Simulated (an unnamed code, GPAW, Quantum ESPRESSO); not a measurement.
# Bands by layer and vacuum level of bilayer T-TaS2, part 4 of 9

Aim: the bands that angle-resolved photoemission would see on bilayer T-TaS2, and the vacuum level. The plain 1×1 cell leaves out the charge-density wave that the real sheet forms.

unnamed code, Quantum ESPRESSO 7.5 and GPAW 26.7.0; DFT, PBEsol, plane-wave PAW, default files, scalar-relativistic (the session's first sound run).

So far, work function, upper face (eV): 5.15 in steps 3, 4 and 5.

## (6) The same cell in Quantum ESPRESSO

This step: DFT, PBEsol, plane waves, ultrasoft GBRV pseudopotentials, scalar-relativistic (Quantum ESPRESSO 7.5).

The main run's cell is run in Quantum ESPRESSO, with other potentials, to see which digits hang on the program.

The input, scf.in:

```
&control
  calculation = 'scf'
  prefix = 'pes'
  outdir = './tmp'
  pseudo_dir = './pp'
  tprnfor = .true.
/
&system
  ibrav = 0
  nat = 6
  ntyp = 2
  ecutwfc = 40.0
  ecutrho = 200.0
  occupations = 'smearing'
  nbnd = 33
  smearing = 'fd'
  degauss = 0.00367
/
&electrons
  conv_thr = 6e-09
  mixing_beta = 0.3
  electron_maxstep = 120
  mixing_mode = 'local-TF'
/
ATOMIC_SPECIES
S 32.0600 s_pbesol_v1.4.uspp.F.UPF
Ta 180.9479 ta_pbesol_v1.uspp.F.UPF
CELL_PARAMETERS angstrom
 3.289463984 -0.000000000 -0.000000000
 -1.644731992 2.848759375 0.000000000
 -0.000000000 0.000000000 24.379710830
ATOMIC_POSITIONS crystal
S 0.333333333 0.666666667 0.682438071
Ta 0.666666667 0.333333333 0.618901885
S -0.000000000 -0.000000000 0.555673809
S 0.666666667 0.333333333 0.444326191
Ta 0.000000000 0.000000000 0.381098115
S 0.333333333 0.666666667 0.317561929
K_POINTS automatic
12 12 1 0 0 0
```

Command:

```
$ OMP_NUM_THREADS=1 mpirun -n 8 pw.x -nk 8 -in scf.in > scf.out
```

The program printed:

```text
Program PWSCF v.7.5 starts

     This program is part of the open-source Quantum ESPRESSO suite
     for quantum simulation of materials; please cite
         "P. Giannozzi et al., J. Phys.:Condens. Matter 21 395502 (2009);
         "P. Giannozzi et al., J. Phys.:Condens. Matter 29 465901 (2017);
         "P. Giannozzi et al., J. Chem. Phys. 152 154105 (2020);
          URL
     in publications or presentations arising from this work. More details at

     Parallel version (MPI & OpenMP), running on       8 processor cores
     Number of MPI processes:                 8
     Threads/MPI process:                     1

     MPI processes distributed on     1 nodes
     2820 MiB available memory on the printing compute node when the environment starts

     Current dimensions of program PWSCF are:
     Max number of different atomic species (ntypx) = 10
     Max number of k-points (npk) =  40000
     Max angular momentum in pseudopotentials (lmaxx) =  4
     Message from routine setup:
     using ibrav=0 with symmetry is DISCOURAGED, use correct ibrav instead

     K-points division:     npool     =       8
     Subspace diagonalization in iterative solution of the eigenvalue problem:
     a serial algorithm will be used

     G-vector sticks info
     --------------------
     sticks:   dense  smooth     PW     G-vecs:    dense   smooth      PW
     Sum         517     433    121                73239    52817    8851

     Using Slab Decomposition

     bravais-lattice index     =            0
     lattice parameter (alat)  =       6.2162  a.u.
     unit-cell volume          =    1541.7219 (a.u.)^3
     number of atoms/cell      =            6
     number of atomic types    =            2
     number of electrons       =        50.00
     number of Kohn-Sham states=           33
     kinetic-energy cutoff     =      40.0000  Ry
     charge density cutoff     =     200.0000  Ry
     scf convergence threshold =      6.0E-09
     mixing beta               =       0.3000
     number of iterations used =            8  local-TF  mixing
     Exchange-correlation= SLA  PW   PSX  PSC
                           (   1   4  10   8   0   0   0)

     celldm(1)=   6.216186  celldm(2)=   0.000000  celldm(3)=   0.000000
     celldm(4)=   0.000000  celldm(5)=   0.000000  celldm(6)=   0.000000

     crystal axes: (cart. coord. in units of alat)
               a(1) = (   1.000000  -0.000000  -0.000000 )
               a(2) = (  -0.500000   0.866025   0.000000 )
               a(3) = (  -0.000000   0.000000   7.411454 )

     reciprocal axes: (cart. coord. in units 2 pi/alat)
               b(1) = (  1.000000  0.577350  0.000000 )
               b(2) = (  0.000000  1.154701  0.000000 )
               b(3) = (  0.000000  0.000000  0.134926 )

     PseudoPot. # 1 for S  read from file:
     ./pp/s_pbesol_v1.4.uspp.F.UPF
     Pseudo is Ultrasoft + core correction, Zval =  6.0
     Generated by new atomic code, or converted to UPF format
     Using radial grid of  907 points,  6 beta functions with:
                l(1) =   0
                l(2) =   0
                l(3) =   1
                l(4) =   1
                l(5) =   2
                l(6) =   2
     Q(r) pseudized with  8 coefficients,  rinner =    1.300   1.300   1.300
                                                       1.300   1.300

     PseudoPot. # 2 for Ta read from file:
     ./pp/ta_pbesol_v1.uspp.F.UPF
     Pseudo is Ultrasoft + core correction, Zval = 13.0
     Generated by new atomic code, or converted to UPF format
     Using radial grid of  921 points,  7 beta functions with:
                l(1) =   0
                l(2) =   0
                l(3) =   1
                l(4) =   1
                l(5) =   2
                l(6) =   2
                l(7) =   3
     Q(r) pseudized with  6 coefficients,  rinner =    1.300   1.300   1.300
                                                       1.300   1.300   1.300
                                                       1.300

     atomic species   valence    mass     pseudopotential
     S                 6.00    32.06000     S ( 1.00)
     Ta               13.00   180.94790     Ta( 1.00)

     12 Sym. Ops., with inversion, found ( 6 have fractional translation)

   Cartesian axes

     site n.     atom                  positions (alat units)
         1        S      tau(   1) = (  -0.0000000   0.5773503   5.0578583  )
         2        Ta     tau(   2) = (   0.5000000   0.2886751   4.5869628  )
         3        S      tau(   3) = (   0.0000000   0.0000000   4.1183508  )
         4        S      tau(   4) = (   0.5000000   0.2886751   3.2931031  )
         5        Ta     tau(   5) = (   0.0000000   0.0000000   2.8244911  )
         6        S      tau(   6) = (  -0.0000000   0.5773503   2.3535956  )

     number of k points=    19  Fermi-Dirac smearing, width (Ry)=  0.0037
                       cart. coord. in units 2pi/alat
        k(    1) = (   0.0000000   0.0000000   0.0000000), wk =   0.0138889
        k(    2) = (   0.0000000   0.0962250   0.0000000), wk =   0.0833333
        k(    3) = (   0.0000000   0.1924501   0.0000000), wk =   0.0833333
        k(    4) = (   0.0000000   0.2886751   0.0000000), wk =   0.0833333
        k(    5) = (   0.0000000   0.3849002   0.0000000), wk =   0.0833333
        k(    6) = (   0.0000000   0.4811252   0.0000000), wk =   0.0833333
        k(    7) = (   0.0000000  -0.5773503   0.0000000), wk =   0.0416667
        k(    8) = (   0.0833333   0.1443376   0.0000000), wk =   0.0833333
        k(    9) = (   0.0833333   0.2405626   0.0000000), wk =   0.1666667
        k(   10) = (   0.0833333   0.3367877   0.0000000), wk =   0.1666667
        k(   11) = (   0.0833333   0.4330127   0.0000000), wk =   0.1666667
        k(   12) = (   0.0833333   0.5292377   0.0000000), wk =   0.1666667
        k(   13) = (   0.1666667   0.2886751   0.0000000), wk =   0.0833333
        k(   14) = (   0.1666667   0.3849002   0.0000000), wk =   0.1666667
        k(   15) = (   0.1666667   0.4811252   0.0000000), wk =   0.1666667
        k(   16) = (   0.1666667   0.5773503   0.0000000), wk =   0.0833333
        k(   17) = (   0.2500000   0.4330127   0.0000000), wk =   0.0833333
        k(   18) = (   0.2500000   0.5292377   0.0000000), wk =   0.1666667
        k(   19) = (   0.3333333   0.5773503   0.0000000), wk =   0.0277778

     Dense  grid:    73239 G-vectors     FFT dimensions: (  27,  27, 216)

     Smooth grid:    52817 G-vectors     FFT dimensions: (  27,  27, 192)

[...]
ethr =  2.46E-07,  avg # of iterations =  4.5

     negative rho (up, down):  1.901E-01 0.000E+00

     total energy              =    -380.01885497 Ry
     estimated scf accuracy    <       0.00016585 Ry

     iteration # 11     ecut=    40.00 Ry     beta= 0.30
     Davidson diagonalization with overlap
     ethr =  2.46E-07,  avg # of iterations =  2.2

     negative rho (up, down):  1.901E-01 0.000E+00

     total energy              =    -380.01889520 Ry
     estimated scf accuracy    <       0.00002223 Ry

     iteration # 12     ecut=    40.00 Ry     beta= 0.30
     Davidson diagonalization with overlap
     ethr =  4.45E-08,  avg # of iterations =  1.3

     negative rho (up, down):  1.900E-01 0.000E+00

     total energy              =    -380.01889984 Ry
     estimated scf accuracy    <       0.00000624 Ry

     iteration # 13     ecut=    40.00 Ry     beta= 0.30
     Davidson diagonalization with overlap
     ethr =  1.25E-08,  avg # of iterations =  2.1

     negative rho (up, down):  1.900E-01 0.000E+00

     total energy              =    -380.01889917 Ry
     estimated scf accuracy    <       0.00000293 Ry

     iteration # 14     ecut=    40.00 Ry     beta= 0.30
     Davidson diagonalization with overlap
     ethr =  5.85E-09,  avg # of iterations =  2.1

     negative rho (up, down):  1.901E-01 0.000E+00

     total energy              =    -380.01889971 Ry
     estimated scf accuracy    <       0.00000172 Ry

     iteration # 15     ecut=    40.00 Ry     beta= 0.30
     Davidson diagonalization with overlap
     ethr =  3.44E-09,  avg # of iterations =  2.0

     negative rho (up, down):  1.901E-01 0.000E+00

     total energy              =    -380.01890008 Ry
     estimated scf accuracy    <       0.00000019 Ry

     iteration # 16     ecut=    40.00 Ry     beta= 0.30
     Davidson diagonalization with overlap
     ethr =  3.79E-10,  avg # of iterations =  2.1

     negative rho (up, down):  1.901E-01 0.000E+00

     total energy              =    -380.01890010 Ry
     estimated scf accuracy    <          9.4E-09 Ry

     iteration # 17     ecut=    40.00 Ry     beta= 0.30
     Davidson diagonalization with overlap
     ethr =  1.87E-11,  avg # of iterations =  5.2

     negative rho (up, down):  1.901E-01 0.000E+00

     End of self-consistent calculation

          k = 0.0000 0.0000 0.0000 (  6597 PWs)   bands (ev):

   -65.9696 -65.9696 -32.4500 -32.4499 -32.3730 -32.3730 -32.3729 -32.3729
   -12.3514 -12.1098 -10.8528 -10.4927  -4.2332  -3.3912  -1.0492  -1.0492
    -1.0165  -1.0165  -0.6162   0.6987   2.0995   2.0995   2.2202   2.2202
     2.8132   2.8951   2.8951   2.9177   2.9177   3.4375   6.7872   6.7872
     6.8871

          k = 0.0000 0.0962 0.0000 (  6611 PWs)   bands (ev):

   -65.9685 -65.9685 -32.4455 -32.4453 -32.3972 -32.3972 -32.3786 -32.3785
   -12.2400 -11.9969 -10.8261 -10.4809  -4.1023  -3.2662  -1.5792  -1.3307
    -0.9970  -0.9573  -0.1100   0.8696   1.2041   1.3388   1.6381   1.7523
     2.7714   2.9657   3.3220   3.3575   3.4302   3.7890   6.4398   6.5758
     6.7216

          k = 0.0000 0.1925 0.0000 (  6571 PWs)   bands (ev):

   -65.9654 -65.9654 -32.4628 -32.4627 -32.4326 -32.4324 -32.3935 -32.3934
   -11.9234 -11.6776 -10.7496 -10.4473  -3.7427  -2.9396  -2.1773  -1.8022
    -0.8919  -0.8324  -0.2551  -0.0894   0.3913   1.0150   1.0765   1.1956
     2.4797   2.6778   3.7467   3.9698   4.0727   4.2807   6.0886   6.3954
     6.6964

          k = 0.0000 0.2887 0.0000 (  6583 PWs)   bands (ev):

   -65.9612 -65.9612 -32.5515 -32.5513 -32.4153 -32.4151 -32.4139 -32.4138
   -11.4619 -11.2170 -10.6258 -10.3889  -3.3342  -2.7139  -2.4809  -1.9996
    -1.5095  -1.4379  -0.8722  -0.7868   0.4459   0.6789   0.7645   0.8986
     1.9709   2.2702   4.1737   4.4508   4.5715   4.6944   6.2933   6.8310
     6.8594

          k = 0.0000 0.3849 0.0000 (  6585 PWs)   bands (ev):

[...]
7.3844

          k = 0.0000 0.4811 0.0000 (  6589 PWs)   bands (ev):

[...]
7.5816

          k = 0.0000-0.5774 0.0000 (  6600 PWs)   bands (ev):

[...]
7.3167

          k = 0.0833 0.1443 0.0000 (  6583 PWs)   bands (ev):

[...]
6.5584

          k = 0.0833 0.2406 0.0000 (  6575 PWs)   bands (ev):

[...]
6.7696

          k = 0.0833 0.3368 0.0000 (  6587 PWs)   bands (ev):

[...]
7.2156

          k = 0.0833 0.4330 0.0000 (  6601 PWs)   bands (ev):

[...]
7.7575

          k = 0.0833 0.5292 0.0000 (  6594 PWs)   bands (ev):

[...]
7.4106

          k = 0.1667 0.2887 0.0000 (  6596 PWs)   bands (ev):

[...]
7.1738

          k = 0.1667 0.3849 0.0000 (  6588 PWs)   bands (ev):

[...]
7.8144

          k = 0.1667 0.4811 0.0000 (  6590 PWs)   bands (ev):

[...]
7.8807

          k = 0.1667 0.5774 0.0000 (  6600 PWs)   bands (ev):

[...]
7.8314

          k = 0.2500 0.4330 0.0000 (  6574 PWs)   bands (ev):

[...]
8.0143

          k = 0.2500 0.5292 0.0000 (  6556 PWs)   bands (ev):

   -65.9512 -65.9512 -32.6607 -32.6606 -32.5595 -32.5595 -32.3738 -32.3738
   -10.2866 -10.2060 -10.0019  -9.9629  -3.4876  -3.3460  -2.7650  -2.5765
    -2.1038  -2.0217  -1.5799  -1.2087  -1.0661  -0.7832  -0.5887  -0.1585
     3.3468   3.6618   4.2926   4.5322   5.2218   5.3462   6.2651   6.9033
     7.7318

          k = 0.3333 0.5774 0.0000 (  6564 PWs)   bands (ev):

   -65.9507 -65.9507 -32.6177 -32.6177 -32.6172 -32.6171 -32.3716 -32.3716
   -10.1156 -10.1156 -10.0126 -10.0125  -2.9705  -2.9493  -2.9493  -2.6764
    -2.6764  -2.5704  -1.3787  -1.3787  -0.9338  -0.9240  -0.4528  -0.4528
     4.0428   4.2882   4.2882   4.4291   4.4291   4.5830   6.7591   7.2530
     7.2530

     the Fermi energy is     2.6662 ev

!    total energy              =    -380.01890011 Ry
     estimated scf accuracy    <          3.3E-09 Ry
     smearing contrib. (-TS)   =      -0.00159848 Ry
     internal energy E=F+TS    =    -380.01730164 Ry

     The total energy is F=E-TS. E is the sum of the following terms:
     one-electron contribution =   -2316.53794018 Ry
     hartree contribution      =    1163.26793298 Ry
     xc contribution           =    -117.65385551 Ry
     ewald contribution        =     890.90656108 Ry

     convergence has been achieved in  17 iterations

     negative rho (up, down):  1.901E-01 0.000E+00

     Forces acting on atoms (cartesian axes, Ry/au):

     atom    1 type  1   force =     0.00000000    0.00000000    0.00280347
     atom    2 type  2   force =     0.00000000    0.00000000    0.00353476
     atom    3 type  1   force =     0.00000000    0.00000000    0.00152770
     atom    4 type  1   force =    -0.00000000   -0.00000000   -0.00152770
     atom    5 type  2   force =     0.00000000   -0.00000000   -0.00353476
     atom    6 type  1   force =     0.00000000    0.00000000   -0.00280347

     Total force =     0.006736     Total SCF correction =     0.000100

     XML data file, charge density, pseudopotentials, collected wavefunctions

     Called by init_run:

     Called by electrons:

     Called by c_bands:

     Called by *egterg:

     Called by h_psi:

     General routines

     Parallel routines

=------------------------------------------------------------------------------=
   JOB DONE.
=------------------------------------------------------------------------------=
```

Numbers from this step:

| Property | Result |
| --- | --- |
| free energy | -5170.4205 eV |
| Fermi energy | 2.666 eV |

## (7) Quantum ESPRESSO: planar potential

pp.x writes the bare plus Hartree potential and average.x takes its planar mean, whose flat part in the vacuum is the vacuum level.

The input, pp.in:

```
&inputpp
  prefix = 'pes'
  outdir = './tmp'
  filplot = 'v.dat'
  plot_num = 11
/
```

The input, average.in:

```
1
v.dat
1.0
400
3
3.779
```

Command:

```
$ OMP_NUM_THREADS=1 pp.x -in pp.in > pp.out
$ OMP_NUM_THREADS=1 average.x < average.in > average.out
```

The program printed:

```text
[banner, memory and clock lines left out]
Program POST-PROC v.7.5 starts

          URL

     ./tmp/pes.save/

     IMPORTANT: XC functional enforced from input :
     Exchange-correlation= PBESOL
                           (   1   4  10   8   0   0   0)
     Any further DFT definition will be discarded
     Please, verify this is what you really want

     G-vector sticks info

     negative rho (up, down):  1.901E-01 0.000E+00

     Calling punch_plot, plot_num =  11
     Writing data to file  v.dat
     Message from routine chdens:
     namelist plot not found or invalid, exiting
```

This step gave:

```
work function, upper face : 5.143 eV
work function, lower face : 5.143 eV
```

From the Fermi level. Planar mean, electrostatic potential against z:

```
z (Å)  planar mean, electrostatic potential (eV)
    0                                       5.14
    1                                       5.14
    2                                       5.14
    3                                       5.14
    4                                       5.14
    5                                       5.13
    6                                       4.96
    7                                      0.671
    8                                      -11.4
    9                                      -7.38
   10                                      -6.59
   11                                      -11.5
   12                                       3.63
   13                                      -3.10
   14                                      -8.68
   15                                      -7.47
   16                                      -6.69
   17                                      -7.51
   18                                       4.53
   19                                       5.12
   20                                       5.14
   21                                       5.14
   22                                       5.14
   23                                       5.14
   24                                       5.14
```

[end of part 4 of 9]

[Logs are printed without paths, hosts, clocks, repeated set-up lines and the standing remarks that a program may print on its own settings, such as how far it seeks lower states.]

[Hosts, paths, dates, database ids (printed as entryN), source tags and the programs' standing remarks are cut or masked in the printed files.]

[Maps of the electrostatic potential energy from the unnamed code leave out the sawtooth potential of an applied field or a dipole correction, so their vacuum need not be flat; work functions include it.]
